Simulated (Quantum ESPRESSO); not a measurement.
# Angle-resolved view of the (100) face of bcc Be (8-atom slab), part 8 of 8

Aim: the bands that angle-resolved photoemission would see on the (100) face of bcc Be (8-atom slab), and the vacuum level.

Quantum ESPRESSO 7.5; DFT, PBEsol, plane waves, ultrasoft GBRV pseudopotentials, scalar-relativistic.

So far. Step 6 (Projected DOS and spectra): The DOS rests on a finite mesh, so a small value at the Fermi level is uncertain. At the Fermi level the DOS is 1.04 states/eV a cell, and on the broadened curves Be 2p holds 87 % of the total there. Step 8 (Other settings: self-consistent run: ecutwfc = 60): Against step 4 (now cutoff 816.3 eV and other density grid), the free energy moves by -2.4 meV an atom.

This is not the structure that Be takes at ambient pressure and room temperature (hexagonal, No. 194); it is a model or a phase of other conditions.

### 9. Other settings: planar potential: ecutwfc = 60

Level of this step: DFT, PBEsol, plane waves, ultrasoft GBRV pseudopotentials, scalar-relativistic; changed: ecutwfc = 60 (Quantum ESPRESSO).

pp.x writes the bare plus Hartree potential and average.x takes its planar mean, whose flat part in the vacuum is the vacuum level.

Input file pp.in:

```
&inputpp
  prefix = 'pes'
  outdir = './tmp'
  filplot = 'v.dat'
  plot_num = 11
/
```

Input file average.in:

```
1
v.dat
1.0
400
3
3.779
```

Command:

```
$ OMP_NUM_THREADS=1 pp.x -in pp.in > pp.out
$ OMP_NUM_THREADS=1 average.x < average.in > average.out
```

The program printed:

```text
[banner, memory and clock lines left out]
Program POST-PROC v.7.5 starts

          URL

     ./tmp/pes.save/

     IMPORTANT: XC functional enforced from input :
     Exchange-correlation= PBESOL
                           (   1   4  10   8   0   0   0)
     Any further DFT definition will be discarded
     Please, verify this is what you really want

     G-vector sticks info

     negative rho (up, down):  2.476E-07 0.000E+00

     Calling punch_plot, plot_num =  11
     Writing data to file  v.dat
     Message from routine chdens:
     namelist plot not found or invalid, exiting
```

It took 2.9 s on 1 MPI rank of Intel Xeon 6975P-C (Granite Rapids), shared host.

The planar mean, electrostatic potential oscillates, so the rows of the table below give means over windows of 1.25 Å about each position, cut where the curve ends. Its maxima inside the range that stand out by 2 % of the span (Å: eV): 7.1: -6.27, 8.4: -5.76, 9.6: -5.76, 10.9: -5.85, 12.1: -5.76, 13.4: -5.76, 14.6: -6.27. Its minima: 6.8: -6.98, 7.5: -6.94, 8.8: -6.94, 10.5: -6.94, 11.3: -6.94, 13.0: -6.94, 14.3: -6.94, 15.0: -6.98.

From the Fermi level. The planar mean, electrostatic potential by z; means over each step:

z (Å), planar mean, electrostatic potential (eV) and a bar from the least value:
```
     0.62       3.33 ##############################
     1.88       3.33 ##############################
     3.12       3.32 ##############################
     4.38       3.11 #############################
     5.62      -0.49 ###################
     6.88      -6.59 
     8.12      -6.52 #
     9.38      -6.57 
    10.62      -6.60 
    11.88      -6.56 
    13.12      -6.56 
    14.38      -6.70 
    15.62      -4.01 ########
    16.88       2.55 ############################
    18.12       3.29 ##############################
    19.38       3.33 ##############################
    20.62       3.33 ##############################
```

### 10. Projected DOS and spectra: ecutwfc = 60

projwfc.x splits the states by atom and shell, which the spectra need, since each shell has its own cross section.

Input file projwfc.in:

```
&projwfc
  prefix = 'pes'
  outdir = './tmp'
  filpdos = 'pes'
  ngauss = 0
  degauss = 0.01102
  DeltaE = 0.05
  Emin = -27.34
  Emax = 14.66
/
```

Command:

```
$ OMP_NUM_THREADS=1 mpirun -n 4 projwfc.x -in projwfc.in > projwfc.out
```

The program printed:

```text
[banner, memory and clock lines left out]
Program PROJWFC v.7.5 starts

          URL

     ./tmp/pes.save/

     IMPORTANT: XC functional enforced from input :
     Exchange-correlation= PBESOL
                           (   1   4  10   8   0   0   0)
     Any further DFT definition will be discarded
     Please, verify this is what you really want

     negative rho (up, down):  2.476E-07 0.000E+00

     Gaussian broadening (read from input): ngauss,degauss=   0    0.011020

     Calling projwave ....
     one sub-group per band group will be used

     linear algebra parallelized on   4 procs

  Problem Sizes
  natomwfc =           40
  nx       =           20
  nbnd     =           24
  nkstot   =           36
  npwx     =         1869
  nkb      =          112

     Atomic states used for projection
     (read from pseudopotential files):

     state #   1: atom   1 (Be ), wfc  1 (l=0 m= 1)
     state #   2: atom   1 (Be ), wfc  2 (l=0 m= 1)
     state #   3: atom   1 (Be ), wfc  3 (l=1 m= 1)
     state #   4: atom   1 (Be ), wfc  3 (l=1 m= 2)
     state #   5: atom   1 (Be ), wfc  3 (l=1 m= 3)
     state #   6: atom   2 (Be ), wfc  1 (l=0 m= 1)
     state #   7: atom   2 (Be ), wfc  2 (l=0 m= 1)
     state #   8: atom   2 (Be ), wfc  3 (l=1 m= 1)
     state #   9: atom   2 (Be ), wfc  3 (l=1 m= 2)
     state #  10: atom   2 (Be ), wfc  3 (l=1 m= 3)
[...]
state #  36: atom   8 (Be ), wfc  1 (l=0 m= 1)
     state #  37: atom   8 (Be ), wfc  2 (l=0 m= 1)
     state #  38: atom   8 (Be ), wfc  3 (l=1 m= 1)
     state #  39: atom   8 (Be ), wfc  3 (l=1 m= 2)
     state #  40: atom   8 (Be ), wfc  3 (l=1 m= 3)

 k =   0.0000000000  0.0000000000  0.0000000000
==== e(   1) =   -97.73066 eV ====
     psi = 0.481*[#   1]+0.481*[#  36]+0.010*[#   8]+0.010*[#  33]+0.005*[#   7]
          +0.005*[#  32]+0.002*[#  13]+0.002*[#  28]
    |psi|^2 = 1.000
==== e(   2) =   -97.73066 eV ====
     psi = 0.480*[#   1]+0.480*[#  36]+0.011*[#   8]+0.011*[#  33]+0.005*[#   7]
          +0.005*[#  32]+0.003*[#  13]+0.003*[#  28]
    |psi|^2 = 1.000
==== e(   3) =   -97.08602 eV ====
     psi = 0.467*[#  11]+0.467*[#  26]+0.009*[#  16]+0.009*[#  21]+0.009*[#   8]
          +0.009*[#  33]+0.006*[#  17]+0.006*[#  22]+0.005*[#   7]+0.005*[#  32]
          +0.002*[#  18]+0.002*[#  23]+0.001*[#   3]+0.001*[#  38]+0.001*[#   2]
          +0.001*[#  37]
    |psi|^2 = 1.000
==== e(   4) =   -97.08544 eV ====
     psi = 0.464*[#  11]+0.464*[#  26]+0.018*[#  18]+0.018*[#  23]+0.007*[#   8]
          +0.007*[#  33]+0.004*[#  16]+0.004*[#  21]+0.003*[#   7]+0.003*[#  32]
          +0.001*[#  12]+0.001*[#  27]
    |psi|^2 = 1.000
==== e(   5) =   -96.99863 eV ====
     psi = 0.459*[#  16]+0.459*[#  21]+0.014*[#  13]+0.014*[#  28]+0.010*[#  11]
          +0.010*[#  26]+0.009*[#  18]+0.009*[#  23]+0.006*[#  12]+0.006*[#  27]

    |psi|^2 = 1.000
==== e(   6) =   -96.97529 eV ====
     psi = 0.475*[#  16]+0.475*[#  21]+0.009*[#  17]+0.009*[#  22]+0.006*[#  11]
          +0.006*[#  26]+0.005*[#  18]+0.005*[#  23]+0.003*[#  13]+0.003*[#  28]
          +0.002*[#  12]+0.002*[#  27]
    |psi|^2 = 1.000
==== e(   7) =   -96.73653 eV ====
     psi = 0.474*[#   6]+0.474*[#  31]+0.009*[#  13]+0.009*[#  28]+0.006*[#   3]
          +0.006*[#  38]+0.004*[#   2]+0.004*[#  37]+0.003*[#  12]+0.003*[#  27]
          +0.002*[#  18]+0.002*[#  23]+0.001*[#   7]+0.001*[#  32]
    |psi|^2 = 1.000
==== e(   8) =   -96.73653 eV ====
     psi = 0.474*[#   6]+0.474*[#  31]+0.007*[#  13]+0.007*[#  28]+0.006*[#   3]
          +0.006*[#  38]+0.005*[#   2]+0.005*[#  37]+0.004*[#  12]+0.004*[#  27]

    |psi|^2 = 1.000
==== e(   9) =    -9.10337 eV ====
     psi = 0.173*[#  17]+0.173*[#  22]+0.134*[#  12]+0.134*[#  27]+0.077*[#   7]
          +0.077*[#  32]+0.031*[#   2]+0.031*[#  37]+0.025*[#   8]+0.025*[#  33]
          +0.021*[#   3]+0.021*[#  38]+0.013*[#  13]+0.013*[#  28]+0.012*[#  16]
          +0.012*[#  21]+0.009*[#  11]+0.009*[#  26]+0.004*[#   6]+0.004*[#  31]
          +0.002*[#  18]+0.002*[#  23]
    |psi|^2 = 0.999
==== e(  10) =    -8.35038 eV ====
     psi = 0.122*[#  18]+0.122*[#  23]+0.117*[#   7]+0.117*[#  32]+0.092*[#  12]
[...]
+0.003*[#  33]+0.003*[#  36]+0.002*[#  16]+0.002*[#  21]
    |psi|^2 = 0.999
[...]
+0.003*[#  12]+0.003*[#  27]
[...]
+0.001*[#   6]+0.001*[#  31]
[...]
+0.003*[#  11]+0.003*[#  26]+0.003*[#  36]
[...]
+0.020*[#  17]+0.020*[#  22]+0.008*[#   7]+0.008*[#  32]
[...]
+0.004*[#   8]+0.004*[#  33]+0.002*[#   7]+0.002*[#  32]
[...]
+0.002*[#  32]
[...]
+0.005*[#   2]+0.005*[#  37]+0.001*[#  17]+0.001*[#  22]
[...]
+0.002*[#   3]+0.002*[#  38]
[...]
+0.001*[#  36]
[...]
+0.012*[#  40]
[...]
+0.012*[#  40]
[...]
+0.002*[#  36]+0.001*[#   6]+0.001*[#  31]
[...]
+0.013*[#  25]
[...]
+0.013*[#  25]
[...]
k =   0.0000000000  0.0714285714  0.0000000000
[...]
+0.004*[#  32]+0.002*[#  13]+0.002*[#  28]
[...]
+0.005*[#  32]+0.002*[#  13]+0.002*[#  28]
[...]
+0.002*[#  18]+0.002*[#  23]+0.001*[#   3]+0.001*[#  38]
[...]
+0.002*[#  12]+0.002*[#  27]
[...]
+0.001*[#  19]+0.001*[#  20]+0.001*[#  24]+0.001*[#  25]
[...]
+0.002*[#  12]+0.002*[#  27]
[...]
+0.001*[#   7]+0.001*[#  32]
[...]
+0.002*[#  18]+0.002*[#  23]+0.001*[#   7]+0.001*[#  32]
[...]
+0.002*[#  40]+0.002*[#  18]+0.002*[#  23]
[...]
+0.002*[#  21]
[...]
+0.002*[#  19]+0.002*[#  20]+0.002*[#  24]+0.002*[#  25]
[...]
+0.001*[#   3]+0.001*[#  38]
[...]
+0.002*[#  29]+0.002*[#  30]+0.002*[#   7]+0.002*[#  32]
[...]
+0.003*[#  32]+0.001*[#  17]+0.001*[#  22]
[...]
+0.003*[#  33]+0.002*[#   2]+0.002*[#  37]
[...]
+0.012*[#  40]
[...]
+0.001*[#  27]
[...]
k =   0.0000000000  0.1428571429  0.0000000000
[...]
+0.001*[#  15]+0.001*[#  29]+0.001*[#  30]
[...]
k =   0.0000000000  0.2142857143  0.0000000000
[...]
k =   0.0000000000  0.2857142857  0.0000000000
[...]
k =   0.0000000000  0.3571428571  0.0000000000
[...]
k =   0.0000000000  0.4285714286  0.0000000000
[...]
k =   0.0000000000 -0.5000000000  0.0000000000
[...]
k =   0.0714285714  0.0714285714  0.0000000000
[...]
k =   0.0714285714  0.1428571429  0.0000000000
[...]
+0.011*[#  22]+0.011*[#   6]+0.01
[... cut ...]
[...]
k =   0.2857142857  0.2857142857  0.0000000000
[...]
+0.003*[#   3]+0.003*[#  38]+0.002*[#   1]+0.002*[#  36]
[...]
+0.004*[#  25]+0.002*[#   2]+0.002*[#  37]
[...]
+0.017*[#  35]
[...]
+0.003*[#  40]+0.002*[#  18]+0.002*[#  23]
[...]
+0.003*[#  40]+0.002*[#  17]+0.002*[#  22]
[...]
+0.009*[#  35]
[...]
+0.002*[#  13]+0.002*[#  28]+0.001*[#  12]+0.001*[#  27]
[...]
k =   0.2857142857  0.3571428571  0.0000000000
[...]
+0.001*[#  39]+0.001*[#  40]
[...]
+0.001*[#  39]+0.001*[#  40]
[...]
+0.001*[#  30]
[...]
+0.001*[#  19]+0.001*[#  20]+0.001*[#  24]+0.001*[#  25]
[...]
+0.001*[#  26]
[...]
+0.001*[#  15]+0.001*[#  29]+0.001*[#  30]
[...]
+0.001*[#  29]+0.001*[#  30]
[...]
+0.001*[#  29]+0.001*[#  30]
    |psi|^2 = 1.000
==== e(   9) =    -5.46933 eV ====
     psi = 0.081*[#  19]+0.081*[#  20]+0.081*[#  24]+0.081*[#  25]+0.060*[#  14]
[...]
+0.002*[#  31]
    |psi|^2 = 0.998
==== e(  10) =    -4.72074 eV ====
     psi = 0.069*[#   9]+0.069*[#  10]+0.069*[#  34]+0.069*[#  35]+0.059*[#  14]
[...]
+0.003*[#  33]+0.002*[#   1]+0.002*[#  36]
    |psi|^2 = 0.998
==== e(  11) =    -3.51555 eV ====
     psi = 0.073*[#  13]+0.073*[#  28]+0.057*[#   9]+0.057*[#  10]+0.057*[#  34]
[...]
+0.002*[#  16]+0.002*[#  21]
    |psi|^2 = 0.996
==== e(  12) =    -1.89332 eV ====
     psi = 0.072*[#   8]+0.072*[#  33]+0.059*[#  18]+0.059*[#  23]+0.049*[#   4]
[...]
+0.019*[#   9]+0.019*[#  10]+0.019*[#  34]+0.019*[#  35]+0.017*[#  12]
          +0.017*[#  27]+0.013*[#  17]+0.013*[#  22]+0.007*[#   7]+0.007*[#  32]
          +0.003*[#   3]+0.003*[#  38]+0.001*[#   1]+0.001*[#  36]
    |psi|^2 = 0.996
==== e(  13) =    -0.93680 eV ====
     psi = 0.108*[#  19]+0.108*[#  20]+0.108*[#  24]+0.108*[#  25]+0.078*[#  14]
          +0.078*[#  15]+0.078*[#  29]+0.078*[#  30]+0.039*[#   9]+0.039*[#  10]
          +0.039*[#  34]+0.039*[#  35]+0.011*[#   4]+0.011*[#   5]+0.011*[#  39]
          +0.011*[#  40]+0.009*[#  17]+0.009*[#  22]+0.008*[#  12]+0.008*[#  27]
          +0.005*[#   7]+0.005*[#  32]+0.002*[#  13]+0.002*[#  28]
```

Wall time 1.7 s (4 MPI ranks); 6 s of CPU time.

This step gave:

```yaml
share_of_occupied_states_in_no_projected_shell: 0.0049 of the occupied states in the window
```

This run's widths, added to any smearing of the DOS itself: Gaussian 0.2 eV, Lorentzian 0.1 eV plus 0.05 an eV of depth. Intensity against binding energy, zero at the Fermi level; values in % of the maximum within 13 eV:

```
binding energy (eV)  21.2 eV  100 eV  900 eV  1486.7 eV  5950 eV
               -1.0     1.38    1.26    1.07       1.06     1.05
               -0.5     2.18    1.84    1.47       1.45     1.43
                0.0     18.8    13.2    8.57       8.35     8.13
                0.5     18.6    10.5    5.46       5.24     5.01
                1.0     24.8    13.9    6.99       6.69     6.38
                1.5     44.7    27.8    15.3       14.7     14.1
                2.0     53.2    35.4    22.0       21.4     20.8
                2.5     68.8    45.7    29.6       28.9     28.2
                3.0     72.0    53.9    37.9       37.2     36.4
                3.5     96.7    80.2    62.3       61.4     60.4
                4.0     96.7    86.6    72.1       71.3     70.4
                4.5     85.7    81.0    70.4       69.7     69.0
                5.0     78.5    82.6    76.4       75.9     75.3
                5.5     85.9    98.9    96.0       95.6     95.1
                6.0     76.2    95.2    96.2       95.9     95.7
                6.5     69.7    89.9    92.9       92.8     92.6
                7.0     63.3    85.8    90.8       90.8     90.7
                7.5     65.0    92.6    99.6       99.6     99.6
                8.0     57.0    84.1    92.0       92.1     92.2
                8.5     51.5    77.6    86.4       86.5     86.7
                9.0     47.0    74.6    84.2       84.4     84.6
                9.5     46.3    77.3    88.9       89.2     89.4
               10.0     36.7    64.4    75.7       76.0     76.3
               10.5     31.6    60.6    72.8       73.2     73.5
               11.0     22.2    52.0    64.0       64.4     64.8
               11.5        -    36.5    46.1       46.4     46.8
               12.0        -    16.9    21.3       21.5     21.6
               12.5        -    7.32    8.97       9.03     9.08
               13.0        -    4.32    5.19       5.21     5.24
               13.5        -    2.98    3.52       3.54     3.56
```

Maxima picked by a test of local sharpness, so broad peaks and shoulders can be missing; peaks within 0.45 eV of a curve's cut are left out. Valence peaks, by row, the first 40 of 44 rows:

```
photon energy (eV)  binding energy (eV)  height (% of the maximum within 13 eV)  main shell  its share (%)
              21.2                9.345                                   47.48       Be 2p          52.39
              21.2                7.345                                   66.29       Be 2p          61.82
              21.2                6.545                                   69.92       Be 2p          65.97
              21.2                5.345                                   88.57       Be 2p          72.63
              21.2                3.645                                     100       Be 2p          83.43
              21.2                1.745                                   57.24       Be 2p          90.64
              21.2               0.7954                                   29.22       Be 2p          93.59
              21.2               0.1954                                   27.98       Be 2p          92.92
               100                9.395                                   78.44       Be 2s           88.1
               100                7.395                                   93.12       Be 2s          83.42
               100                6.595                                   90.52       Be 2s          80.79
               100                5.795                                     100       Be 2s          78.47
               100                5.395                                    99.9       Be 2s          75.86
               100                3.995                                   86.83       Be 2s          64.67
               100                1.795                                   37.66       Be 2p          53.81
               100               0.7954                                   16.14       Be 2p          64.63
               100               0.1454                                   16.95       Be 2p          59.28
               900                9.395                                   89.93       Be 2s          99.06
               900                7.445                                     100       Be 2s          98.63
               900                6.595                                   93.89       Be 2s          98.35
               900                5.845                                   99.91       Be 2s           98.1
               900                4.495                                   70.55       Be 2s          96.72
               900                4.045                                    72.5       Be 2s          96.37
               900                1.845                                   22.96       Be 2s          92.66
               900               0.7954                                   8.223       Be 2s          88.75
               900              0.09541                                    9.61       Be 2s          91.65
              1487                9.395                                   90.17       Be 2s          99.46
              1487                7.445                                     100       Be 2s          99.21
              1487                6.595                                   93.76       Be 2s          99.05
              1487                5.845                                   99.59       Be 2s           98.9
              1487                4.495                                   69.88       Be 2s          98.09
              1487                4.045                                   71.71       Be 2s          97.89
              1487                1.845                                   22.32       Be 2s          95.66
              1487               0.7954                                   7.877       Be 2s          93.23
              1487              0.09541                                   9.296       Be 2s          95.03
              5950                9.395                                   90.43       Be 2s          99.87
              5950                7.445                                     100       Be 2s          99.81
              5950                6.595                                   93.61       Be 2s          99.77
              5950                5.845                                   99.26       Be 2s          99.74
              5950                4.495                                   69.17       Be 2s          99.54
```

Spectra as before, but with a recipe of its own (widths, and in some runs the light), which changes peak heights and what is resolved: Gaussian 0.2 eV, Lorentzian 0.1 eV plus 0.05 times the binding energy, linear light, analyser at 0°, emission 0° from the normal, Fermi edge at 300 K; some photon energies differ too.

The two runs compared:

```
                               quantity  this run  base run  difference
DOS at the Fermi level (states/eV/cell)    1.0432    1.0431      1.0e-4
```

### 11. Results

| Item | Value |
| --- | --- |
| work function | 3.33 eV |

**Reading.** The Fermi level of the (100) face of bcc Be (8-atom slab) lies 3.33 eV below the vacuum. No level with weight over 0.3 between −3.0 and 2.2 eV at the labelled points has over 36 % of its weight in the top region and under 6 % in the middle, the test used here for a surface state; levels near these limits can still be surface states of a thicker slab. At 21.2 eV the valence spectrum has its highest listed peaks within 10.8 eV at 3.7 eV (Be 2p), 5.4 eV (Be 2p), 6.6 eV (Be 2p), 7.4 eV (Be 2p) and 9.4 eV (Be 2p). At 1486.7 eV the valence spectrum has its highest listed peaks within 13 eV at 5.8 eV (Be 2s), 6.6 eV (Be 2s), 7.5 eV (Be 2s), 8.7 eV (Be 2s) and 9.5 eV (Be 2s). The shell named is the one with most of the intensity, cross sections included, not always the one with most states there. The structure comes from a computed Materials Project entry, not from a measurement. Small or evenly spaced maxima in the DOS and spectra can be ripples of the k-mesh or the slab's few quantum-well levels. The slab's own atoms span 8.7 Å, so bulk bands appear as a few quantum-well levels, and states of the two faces can mix.

[Logs are printed without paths, hosts, clocks, repeated set-up lines and the standing remarks that a program may print on its own settings, such as how far it seeks lower states.]

[Hosts, paths, dates, database ids (printed as entryN), source tags and the programs' standing remarks are cut or masked in the printed files.]

[Maps of the electrostatic potential energy from the unnamed code leave out the sawtooth potential of an applied field or a dipole correction, so their vacuum need not be flat; work functions include it.]
